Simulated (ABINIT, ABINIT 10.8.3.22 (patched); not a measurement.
# A GW run on Ca2Sn (Fm-3m) in ABINIT, with inputs changed

Aim: change inputs of a GW run on Ca2Sn (Fm-3m) and see what moves.

Method: LDA and many-body steps on it, plane waves, in ABINIT 10.8.3.22 (patched build).

## (1) The structure

Symmetry: Fm-3m, No. 225, cubic system. The conventional cell has a = 7.561 Å, b = 7.561 Å, c = 7.561 Å, α = 90.00°, β = 90.00°, γ = 90.00°. Nearest to Ca lie 4 Sn at 3.27 Å. Sn has 8 Ca at 3.27 Å nearest. Farther neighbours are not listed.

The cell and positions are those that the Materials Project relaxed with its own functionals (PBE, PBE+U or r2SCAN), kept fixed.

## (2) Screening, 2×2×2 mesh, 53 bands, screening to 87.1 eV

This step: ABINIT 10.8.3.22 (patched build); RPA screening on LDA, plane waves, norm-conserving pseudopotentials.

The RPA dielectric matrix is built and inverted for each q.

File run.abi:

```
acell 3*1.0 Angstrom
rprim 
  0.000000000000 3.780530860000 3.780530860000
  3.780530860000 0.000000000000 3.780530860000
  3.780530860000 3.780530860000 0.000000000000
ntypat 2
znucl 20 50
natom 3
typat 1 1 2
xred 
  0.750000000000 0.750000000000 0.750000000000
  0.250000000000 0.250000000000 0.250000000000
  0.000000000000 0.000000000000 0.000000000000
pp_dirpath "pseudos"
pseudos "Ca.upf, Sn.upf"
ecut 32
ngkpt 2 2 2
nshiftk 1
shiftk 0 0 0
kptopt 1
chksymbreak 0
istwfk *1
occopt 1
irdwfk 1
optdriver 3
nband 53
ecuteps 3.2
inclvkb 2
awtr 1
symchi 1
indata_prefix "in"
outdata_prefix "out"
tmpdata_prefix "tmp"
```

Launch:

```sh
$ abinit run.abi > log
```

Output:

```text
.Version 10.8.3.22 of ABINIT. v10.8.2 released Aug 2026.

 Symmetries : space group Fm -3 m (#225); Bravais cF (face-center cubic)
[... echo of the input left out ...]
== DATASET  1 ==================================================================
-   mpi_nproc: 1, omp_nthreads: -1 (-1 if OMP is not activated)

--- !DatasetInfo
iteration_state: {dtset: 1, }
dimensions: {natom: 3, nkpt: 3, mband: 53, nsppol: 1, nspinor: 1, nspden: 1, mpw: 6346, }
cutoff_energies: {ecut:  32.0, pawecutdg:  -1.0, }
electrons: {nelect:   3.40000000E+01, charge:   0.00000000E+00, occopt:   1.00000000E+00, tsmear:   1.00000000E-02, }

 SCREENING: Calculation of the susceptibility and dielectric matrices

 Based on a program developped by R.W. Godby, V. Olevano, G. Onida, and L. Reining.
 Incorporated in ABINIT by V. Olevano, G.-M. Rignanese, and M. Torrent.
.Using double precision arithmetic ; gwpc =  8

[... cell and pseudopotentials left out ...]
--------------------------------------------------------------------------------

 ==== K-mesh for the wavefunctions ====
 Number of points in the irreducible wedge :     3
[... list of points left out ...]
 Together with 48 symmetry operations and time-reversal symmetry
 yields     8 points in the full Brillouin Zone.

 ==== Q-mesh for the screening function ====
 Number of points in the irreducible wedge :     3
[... list of points left out ...]
 Together with 48 symmetry operations and time-reversal symmetry
 yields     8 points in the full Brillouin Zone.

 setmesh: FFT mesh size selected  =    36x   36x   36
          total number of points  =        46656

 vcoul_init : cutoff-mode = AUXILIARY_FUNCTION
 q-points for optical limit:   1
     1)      0.000010    0.000020    0.000030

- screening: taking advantage of time-reversal symmetry
- Maximum band index for partially occupied states nbvw = 17
- Remaining bands to be divided among processors   nbcw = 36
- Number of bands treated by each node ~36

 Number of electrons calculated from density =   34.0000; Expected =   34.0000
 average of density, n =  0.046622
 r_s =    1.7236
 omega_plasma =   20.8282 [eV]

 calculating chi0 at frequencies [eV] :
  1    0.000000E+00    0.000000E+00
  2    0.000000E+00    2.082824E+01

--------------------------------------------------------------------------------
  q-point number  1        q = ( 0.000000, 0.000000, 0.000000) [r.l.u.]
--------------------------------------------------------------------------------
[... chi0 elements left out ...]
 For q-point:  0.000010 0.000020 0.000030
  dielectric constant =  44.5849
  dielectric constant without local fields =  57.5896

  Average fulfillment of the sum rule on Im[epsilon] for q-point    1 :     39.84  [%]
[... wings left out ...]
  q-point number  2        q = ( 0.500000, 0.000000, 0.000000) [r.l.u.]
--------------------------------------------------------------------------------
[... chi0 elements left out ...]
  Average fulfillment of the sum rule on Im[epsilon] for q-point    2 :     47.83  [%]

 [... 1 further q-points ...]
```

It took 12 s on 1 MPI rank of Arm Neoverse V1, shared host; peak memory 0.24 GiB.

Numbers from this step:

```
ε∞ with local fields, on this mesh, along the program's q direction : 44.58
the same without local fields                                       : 57.59
plasma frequency                                                    : 20.83 eV
plane waves in the screening matrix                                 : 181
```

Local fields lower ε∞ by 23 %. On a Γ-centred mesh this coarse the value itself is usually too large, while a short band sum pulls it down.

## (3) Base

The self-energy is evaluated for the states that the input lists, and the levels follow from it, in one-shot runs by the linearised quasiparticle equation.

This step: G0W0 on LDA, plane waves, norm-conserving pseudopotentials.

run.abi: that of step 2 with these lines changed.

```diff
@@ -24,8 +24,19 @@
 irdwfk 1
-optdriver 3
+optdriver 4
 nband 53
+gwcalctyp 0
+ecutsigx 32
+symsigma 1
+nkptgw 3
+kptgw 
+  0.5000000000 0.0000000000 0.0000000000
+  0.5000000000 0.5000000000 0.0000000000
+  0.0000000000 0.0000000000 0.0000000000
+bdgw 
+  16 20
+  16 19
+  15 20
 ecuteps 3.2
-inclvkb 2
-awtr 1
-symchi 1
+irdscr 1
+ppmodel 1
 indata_prefix "in"
```

Launch:

```sh
$ abinit run.abi > log
```

Output:

```text
.Version 10.8.3.22 of ABINIT. v10.8.2 released Aug 2026.

 Symmetries : space group Fm -3 m (#225); Bravais cF (face-center cubic)
[... echo of the input left out ...]
== DATASET  1 ==================================================================
-   mpi_nproc: 1, omp_nthreads: -1 (-1 if OMP is not activated)

--- !DatasetInfo
iteration_state: {dtset: 1, }
dimensions: {natom: 3, nkpt: 3, mband: 53, nsppol: 1, nspinor: 1, nspden: 1, mpw: 6346, }
cutoff_energies: {ecut:  32.0, pawecutdg:  -1.0, }
electrons: {nelect:   3.40000000E+01, charge:   0.00000000E+00, occopt:   1.00000000E+00, tsmear:   1.00000000E-02, }

 SIGMA: Calculation of the GW corrections

 Based on a program developped by R.W. Godby, V. Olevano, G. Onida, and L. Reining.
 Incorporated in ABINIT by V. Olevano, G.-M. Rignanese, and M. Torrent.
.Using double precision arithmetic ; gwpc =  8

[... cell and pseudopotentials left out ...]
--------------------------------------------------------------------------------

 ==== K-mesh for the wavefunctions ====
 Number of points in the irreducible wedge :     3
[... list of points left out ...]
 Together with 48 symmetry operations and time-reversal symmetry
 yields     8 points in the full Brillouin Zone.

 ==== Q-mesh for screening function ====
 Number of points in the irreducible wedge :     3
[... list of points left out ...]
 Together with 48 symmetry operations and time-reversal symmetry
 yields     8 points in the full Brillouin Zone.

 vcoul_init : cutoff-mode = AUXILIARY_FUNCTION
 q-points for optical limit:   1
     1)      0.000010    0.000020    0.000030
 setmesh: FFT mesh size selected  =    54x   54x   54
          total number of points  =       157464

 Number of electrons calculated from density =   34.0000; Expected =   34.0000
 average of density, n =  0.046622
 r_s =    1.7236
 omega_plasma =   20.8282 [eV]

 === KS Band Gaps ===
  >>>> For spin  1
   Minimum direct gap =   0.7054 [eV], located at k-point      :   0.5000  0.5000  0.0000
   Fundamental gap    =   0.6655 [eV], Top of valence bands at :   0.5000  0.0000  0.0000
                                       Bottom of conduction at :   0.5000  0.5000  0.0000
 SIGMA fundamental parameters:
 PLASMON POLE MODEL  1
 number of plane-waves for SigmaX                 6231
 number of plane-waves for SigmaC and W            181
 number of plane-waves for wavefunctions          6231
 number of bands                                    53
 number of independent spin polarizations            1
 number of spinorial components                      1
 number of k-points in IBZ                           3
 number of q-points in IBZ                           3
 number of symmetry operations                      48
 number of k-points in BZ                            8
 number of q-points in BZ                            8
 number of frequencies for dSigma/dE                 9
 frequency step for dSigma/dE [eV]                0.25
 number of omega for Sigma on real axis              0
 max omega for Sigma on real axis  [eV]           0.00
 zcut for avoiding poles [eV]                     0.10

 EPSILON^-1 parameters (SCR file):
 dimension of the eps^-1 matrix on file            181
 dimension of the eps^-1 matrix used               181
 number of plane-waves for wavefunctions          6231
 number of bands                                    53
 number of q-points in IBZ                           3
 number of frequencies                               2
 number of real frequencies                          1
 number of imag frequencies                          1

 matrix elements of self-energy operator (all in [eV])

 Perturbative Calculation

--- !SelfEnergy_ee
iteration_state: {dtset: 1, }
kpoint     : [   0.500,    0.000,    0.000, ]
spin       : 1
KS_gap     :    2.255
QP_gap     :    2.931
Delta_QP_KS:    0.676
data: !SigmaeeData |
     Band     E0 <VxcDFT>   SigX SigC(E0)      Z dSigC/dE  Sig(E)    E-E0       E
       16   3.282 -10.538 -11.673   1.524   0.774  -0.291 -10.237   0.302   3.584
       17   3.282 -10.538 -11.673   1.524   0.774  -0.291 -10.237   0.302   3.584
       18   5.538  -9.433  -4.617  -3.547   0.770  -0.299  -8.456   0.978   6.515
       19   5.544 -10.537  -5.013  -3.855   0.760  -0.316  -9.269   1.268   6.812
       20   5.544 -10.537  -5.013  -3.855   0.760  -0.316  -9.269   1.268   6.812

--- !SelfEnergy_ee
iteration_state: {dtset: 1, }
kpoint     : [   0.500,    0.500,    0.000, ]
spin       : 1
KS_gap     :    0.705
QP_gap     :    1.350
Delta_QP_KS:    0.645
data: !SigmaeeData |
     Band     E0 <VxcDFT>   SigX SigC(E0)      Z dSigC/dE  Sig(E)    E-E0       E
       16   3.242  -9.982 -11.564   1.674   0.776  -0.288  -9.911   0.072   3.314
[...]
--- !SelfEnergy_ee
iteration_state: {dtset: 1, }
kpoint     : [   0.000,    0.000,    0.000, ]
spin       : 1
KS_gap     :    1.806
QP_gap     :    2.149
Delta_QP_KS:    0.342
data: !SigmaeeData |
     Band     E0 <VxcDFT>   SigX SigC(E0)      Z dSigC/dE  Sig(E)    E-E0       E
[...]
18   4.872  -8.758  -4.568  -3.255   0.785  -0.273  -8.023   0.734   5.606
       19   5.102 -11.609  -5.633  -3.933   0.760  -0.316 -10.056   1.553   6.655
       20   5.102 -11.609  -5.633  -3.933   0.760  -0.316 -10.056   1.553   6.655

 New Fermi energy :        1.515668E-01 Ha ,    4.124342E+00 eV

 === QP Band Gaps ===
  >>>> For spin  1
   Minimum direct gap =   1.3504 [eV], located at k-point      :   0.5000  0.5000  0.0000
   Fundamental gap    =   1.0804 [eV], Top of valence bands at :   0.5000  0.0000  0.0000
                                       Bottom of conduction at :   0.5000  0.5000  0.0000

== END DATASET(S) ==============================================================
================================================================================

 -outvars: echo values of variables after computation  --------
           etotal      0.0000000000E+00
            nband          53
             nkpt           3
          spgroup         225
 [... the other variables as echoed above ...]

 Calculation completed.
```

The job ended after 11 s (1 MPI rank; peak memory 0.31 GiB).

This step gave:

| Item | Value |
| --- | --- |
| G0W0 gap on the points computed | 1.081 eV |
| starting gap on the mesh | 0.6653 eV |
| k of the valence top | 0.5, 0, 0 |
| k of the conduction bottom | 0.5, 0.5, 0 |
| Z at the valence top | 0.774 |
| Z at the conduction bottom | 0.782 |
| least direct G0W0 gap on the computed points | 1.351 eV |

The gap on the mesh goes from 0.67 eV to 1.08 eV, a correction of +0.42 eV.

## (4) No symmetry in the self-energy

run.abi: that of step 3 with these lines changed.

```diff
@@ -28,3 +28,3 @@
 ecutsigx 32
-symsigma 1
+symsigma 0
 nkptgw 3
```

Launch:

```sh
$ abinit run.abi > log
```

Output:

```text
.Version 10.8.3.22 of ABINIT. v10.8.2 released Aug 2026.

 Symmetries : space group Fm -3 m (#225); Bravais cF (face-center cubic)
[... echo of the input left out ...]
== DATASET  1 ==================================================================
-   mpi_nproc: 1, omp_nthreads: -1 (-1 if OMP is not activated)

--- !DatasetInfo
iteration_state: {dtset: 1, }
dimensions: {natom: 3, nkpt: 3, mband: 53, nsppol: 1, nspinor: 1, nspden: 1, mpw: 6346, }
cutoff_energies: {ecut:  32.0, pawecutdg:  -1.0, }
electrons: {nelect:   3.40000000E+01, charge:   0.00000000E+00, occopt:   1.00000000E+00, tsmear:   1.00000000E-02, }

 SIGMA: Calculation of the GW corrections

 Based on a program developped by R.W. Godby, V. Olevano, G. Onida, and L. Reining.
 Incorporated in ABINIT by V. Olevano, G.-M. Rignanese, and M. Torrent.
.Using double precision arithmetic ; gwpc =  8

[... cell and pseudopotentials left out ...]
--------------------------------------------------------------------------------

 ==== K-mesh for the wavefunctions ====
 Number of points in the irreducible wedge :     3
[... list of points left out ...]
 Together with 48 symmetry operations and time-reversal symmetry
 yields     8 points in the full Brillouin Zone.

 ==== Q-mesh for screening function ====
 Number of points in the irreducible wedge :     3
[... list of points left out ...]
 Together with 48 symmetry operations and time-reversal symmetry
 yields     8 points in the full Brillouin Zone.

 vcoul_init : cutoff-mode = AUXILIARY_FUNCTION
 q-points for optical limit:   1
     1)      0.000010    0.000020    0.000030
 setmesh: FFT mesh size selected  =    54x   54x   54
          total number of points  =       157464

 Number of electrons calculated from density =   34.0000; Expected =   34.0000
[...]
Perturbative Calculation

--- !SelfEnergy_ee
iteration_state: {dtset: 1, }
kpoint     : [   0.500,    0.000,    0.000, ]
spin       : 1
KS_gap     :    2.255
QP_gap     :    2.934
Delta_QP_KS:    0.679
data: !SigmaeeData |
     Band     E0 <VxcDFT>   SigX SigC(E0)      Z dSigC/dE  Sig(E)    E-E0       E
       16   3.282 -10.538 -11.673   1.525   0.774  -0.291 -10.236   0.302   3.585
       17   3.282 -10.538 -11.673   1.523   0.774  -0.292 -10.237   0.301   3.584
       18   5.538  -9.433  -4.617  -3.547   0.772  -0.295  -8.453   0.980   6.518
[...]
--- !SelfEnergy_ee
iteration_state: {dtset: 1, }
kpoint     : [   0.500,    0.500,    0.000, ]
spin       : 1
KS_gap     :    0.705
QP_gap     :    1.350
Delta_QP_KS:    0.645
data: !SigmaeeData |
     Band     E0 <VxcDFT>   SigX SigC(E0)      Z dSigC/dE  Sig(E)    E-E0       E
[...]
--- !SelfEnergy_ee
iteration_state: {dtset: 1, }
kpoint     : [   0.000,    0.000,    0.000, ]
spin       : 1
KS_gap     :    1.806
QP_gap     :    2.149
Delta_QP_KS:    0.342
data: !SigmaeeData |
     Band     E0 <VxcDFT>   SigX SigC(E0)      Z dSigC/dE  Sig(E)    E-E0       E
[...]
19   5.102 -11.609  -5.633  -3.933   0.760  -0.316 -10.056   1.553   6.655
       20   5.102 -11.609  -5.633  -3.933   0.760  -0.316 -10.056   1.553   6.655

 New Fermi energy :        1.515770E-01 Ha ,    4.124621E+00 eV

 === QP Band Gaps ===
  >>>> For spin  1
   Minimum direct gap =   1.3501 [eV], located at k-point      :   0.5000  0.5000  0.0000
   Fundamental gap    =   1.0808 [eV], Top of valence bands at :   0.5000  0.0000  0.0000
                                       Bottom of conduction at :   0.5000  0.5000  0.0000

== END DATASET(S) ==============================================================
================================================================================

 -outvars: echo values of variables after computation  --------
           etotal      0.0000000000E+00
            nband          53
             nkpt           3
          spgroup         225
 [... the other variables as echoed above ...]

 Calculation completed.
```

The job ended after 21 s (1 MPI rank; peak memory 0.31 GiB).

Numbers from this step:

| Quantity | Value |
| --- | --- |
| G0W0 gap on the points computed | 1.08 eV |
| starting gap on the mesh | 0.6653 eV |
| k of the valence top | 0.5, 0, 0 |
| k of the conduction bottom | 0.5, 0.5, 0 |
| Z at the valence top | 0.774 |
| Z at the conduction bottom | 0.782 |
| least direct G0W0 gap on the computed points | 1.351 eV |

Against G0W0 in ABINIT (2×2×2 mesh, 53 bands, screening to 87.1 eV, Godby-Needs plasmon pole), the gap moves by −0.001 eV.

## (5) Scissors in G

run.abi: that of step 4 with these lines changed.

```diff
@@ -28,3 +28,3 @@
 ecutsigx 32
-symsigma 0
+symsigma 1
 nkptgw 3
@@ -41,2 +41,3 @@
 ppmodel 1
+mbpt_sciss 0.5 eV
 indata_prefix "in"
```

Launch:

```sh
$ abinit run.abi > log
```

Output:

```text
.Version 10.8.3.22 of ABINIT. v10.8.2 released Aug 2026.

 Symmetries : space group Fm -3 m (#225); Bravais cF (face-center cubic)
[... echo of the input left out ...]
== DATASET  1 ==================================================================
-   mpi_nproc: 1, omp_nthreads: -1 (-1 if OMP is not activated)

--- !DatasetInfo
iteration_state: {dtset: 1, }
dimensions: {natom: 3, nkpt: 3, mband: 53, nsppol: 1, nspinor: 1, nspden: 1, mpw: 6346, }
cutoff_energies: {ecut:  32.0, pawecutdg:  -1.0, }
electrons: {nelect:   3.40000000E+01, charge:   0.00000000E+00, occopt:   1.00000000E+00, tsmear:   1.00000000E-02, }

 SIGMA: Calculation of the GW corrections

 Based on a program developped by R.W. Godby, V. Olevano, G. Onida, and L. Reining.
 Incorporated in ABINIT by V. Olevano, G.-M. Rignanese, and M. Torrent.
.Using double precision arithmetic ; gwpc =  8

[... cell and pseudopotentials left out ...]
--------------------------------------------------------------------------------

 ==== K-mesh for the wavefunctions ====
 Number of points in the irreducible wedge :     3
[... list of points left out ...]
 Together with 48 symmetry operations and time-reversal symmetry
 yields     8 points in the full Brillouin Zone.

 ==== Q-mesh for screening function ====
 Number of points in the irreducible wedge :     3
[... list of points left out ...]
 Together with 48 symmetry operations and time-reversal symmetry
 yields     8 points in the full Brillouin Zone.

 vcoul_init : cutoff-mode = AUXILIARY_FUNCTION
 q-points for optical limit:   1
     1)      0.000010    0.000020    0.000030
 setmesh: FFT mesh size selected  =    54x   54x   54
          total number of points  =       157464

 Number of electrons calculated from density =   34.0000; Expected =   34.0000
[...]
Perturbative Calculation

--- !SelfEnergy_ee
iteration_state: {dtset: 1, }
kpoint     : [   0.500,    0.000,    0.000, ]
spin       : 1
KS_gap     :    2.255
QP_gap     :    3.002
Delta_QP_KS:    0.747
data: !SigmaeeData |
     Band     E0 <VxcDFT>   SigX SigC(E0)      Z dSigC/dE  Sig(E)    E-E0       E
       16   3.282 -10.538 -11.673   1.565   0.777  -0.287 -10.204   0.334   3.617
       17   3.282 -10.538 -11.673   1.565   0.777  -0.287 -10.204   0.334   3.617
       18   5.538  -9.433  -4.617  -3.563   0.771  -0.297  -8.352   1.081   6.619
[...]
--- !SelfEnergy_ee
iteration_state: {dtset: 1, }
kpoint     : [   0.500,    0.500,    0.000, ]
spin       : 1
KS_gap     :    0.705
QP_gap     :    1.417
Delta_QP_KS:    0.712
data: !SigmaeeData |
     Band     E0 <VxcDFT>   SigX SigC(E0)      Z dSigC/dE  Sig(E)    E-E0       E
[...]
--- !SelfEnergy_ee
iteration_state: {dtset: 1, }
kpoint     : [   0.000,    0.000,    0.000, ]
spin       : 1
KS_gap     :    1.806
QP_gap     :    2.210
Delta_QP_KS:    0.403
data: !SigmaeeData |
     Band     E0 <VxcDFT>   SigX SigC(E0)      Z dSigC/dE  Sig(E)    E-E0       E
[...]
19   5.102 -11.609  -5.633  -3.946   0.761  -0.315  -9.945   1.664   6.766
       20   5.102 -11.609  -5.633  -3.946   0.761  -0.315  -9.945   1.664   6.766

 New Fermi energy :        1.539310E-01 Ha ,    4.188676E+00 eV

 === QP Band Gaps ===
  >>>> For spin  1
   Minimum direct gap =   1.4170 [eV], located at k-point      :   0.5000  0.5000  0.0000
   Fundamental gap    =   1.1437 [eV], Top of valence bands at :   0.5000  0.0000  0.0000
                                       Bottom of conduction at :   0.5000  0.5000  0.0000

== END DATASET(S) ==============================================================
================================================================================

 -outvars: echo values of variables after computation  --------
           etotal      0.0000000000E+00
            nband          53
             nkpt           3
          spgroup         225
 [... the other variables as echoed above ...]

 Calculation completed.
```

Run time: 11 s. Hardware: 1 MPI rank; peak memory 0.31 GiB.

This step gave:

```
G0W0 gap on the points computed              : 1.144 eV
starting gap on the mesh                     : 0.6653 eV
k of the valence top                         : 0.5, 0, 0
k of the conduction bottom                   : 0.5, 0.5, 0
Z at the valence top                         : 0.777
Z at the conduction bottom                   : 0.783
least direct G0W0 gap on the computed points : 1.417 eV
```

[end of part 1 of 3]

[Paths, hosts, dates, memory and timing lines, banners, echoed tables and standing remarks are left out of the program output.]

[Logs are printed without paths, hosts, clocks, repeated set-up lines and the standing remarks that a program may print on its own settings, such as how far it seeks lower states.]

[Runs of the session that timed out or met a known fault of the program may be left out.]

[Hosts, paths, dates, database ids (printed as entryN), source tags and the programs' standing remarks are cut or masked in the printed files.]

[G0W0 gaps are taken among the corrected bands and points alone; a level outside them can change the order at an edge.]

[Where the unnamed code stands beside ABINIT at settings called matched, ABINIT's density can come from a denser mesh and the files from another edition; pairs whose starting gaps differed by over 0.03 eV were left out, so agreement reads better than it is.]
